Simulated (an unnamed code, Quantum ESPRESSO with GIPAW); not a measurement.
# 1H assignment in Sr2B5H3O11

The values are calculated: DFT, PBE, plane-wave PAW (pslibrary 1.0.0 recipes), scalar-relativistic, GIPAW shieldings (Quantum ESPRESSO with GIPAW, a patched development version). Shieldings are without the macroscopic shape term, which is common to all sites.

```
CELL_PARAMETERS angstrom
5.11710 -4.01200 0.00000
5.11710 4.01200 0.00000
-3.92358 0.00000 5.04332
ATOMIC_POSITIONS crystal
Sr 0.76696 0.82755 0.08632
Sr 0.17245 0.23304 0.91368
O 0.61633 0.67150 0.58365
O 0.32850 0.38367 0.41635
O 0.62087 0.27024 0.26170
O 0.72976 0.37913 0.73830
O 0.17677 0.68804 0.10442
O 0.31196 0.82323 0.89558
O 0.83089 0.16911 0.00000
O 0.83292 0.57283 0.32723
O 0.42717 0.16708 0.67277
O 0.75016 0.96338 0.54756
O 0.03662 0.24984 0.45244
B 0.73358 0.73429 0.49263
B 0.26571 0.26642 0.50737
B 0.58258 0.41742 0.50000
B 0.82500 0.32123 0.25478
B 0.67877 0.17500 0.74522
H 0.29535 0.73800 0.28816
H 0.26200 0.70465 0.71184
H 0.24331 0.75669 0.00000
```

The cell is an entry of the Crystallography Open Database; it need not be the form that is stable at ambient conditions. The coordinates shown are those after relaxation (atoms relaxed).

The H sites:

```
site  atom no.  atoms in cell  site symmetry                                                           surroundings  bonds (Å)
H(1)        19              2              1                                      bound to O, H bond to O at 2.16 Å      0.977
H(2)        21              1              2  centred between two O, which may be the mean of two off-centre places      1.221
```

The lines to be assigned:

```
line  σ_iso (ppm)  relative area  span (ppm)  skew
   A        18.89              2       16.36  0.75
   B         3.62              1       46.37  0.93
```

Simulated spectrum: 1H MAS at 60 kHz, 16.4 T (698.3 MHz), lines broadened by 0.5 ppm; the axis counts ppm from the isotropic position of the most shielded site, as −Δσ; rigid lattice, with dipolar and J couplings left out. Its lines over 1.5 % of the strongest:

```
offset (ppm)  area
       15.27  0.49
        0.00  1.00
```

**Question.** Which site gives which line?

The calculated assignment is A is H(1) (bound to O, H bond to O at 2.16 Å); B is H(2) (centred between two O, which may be the mean of two off-centre places). The areas settle A and B, whose multiplicities are unique.

Measured cost of this study's runs, whether or not they are used above (PBE, Sr2B5H3O11, 21 atoms), on shared hosts:

| program | run | k-mesh | cutoff | hardware | runs | wall time |
| --- | --- | --- | --- | --- | --- | --- |
| unnamed code | SCF and fields at the nuclei | 3×3×4 | 420 eV | 4 threads of Arm Neoverse V2 | 1 | 3.4 s |

Each time is that of one step. Some steps read the files of earlier runs, which need not all be listed here.

[Banner, clock, file and message-heading lines were taken out of the pw.x and gipaw.x logs.]

[Logs are printed without paths, hosts, clocks, repeated set-up lines and the standing remarks that a program may print on its own settings, such as how far it seeks lower states.]

[Hosts, paths, dates, database ids (printed as entryN), source tags and the programs' standing remarks are cut or masked in the printed files.]

[This study's Quantum ESPRESSO runs used a patched development version (8.0dev).]
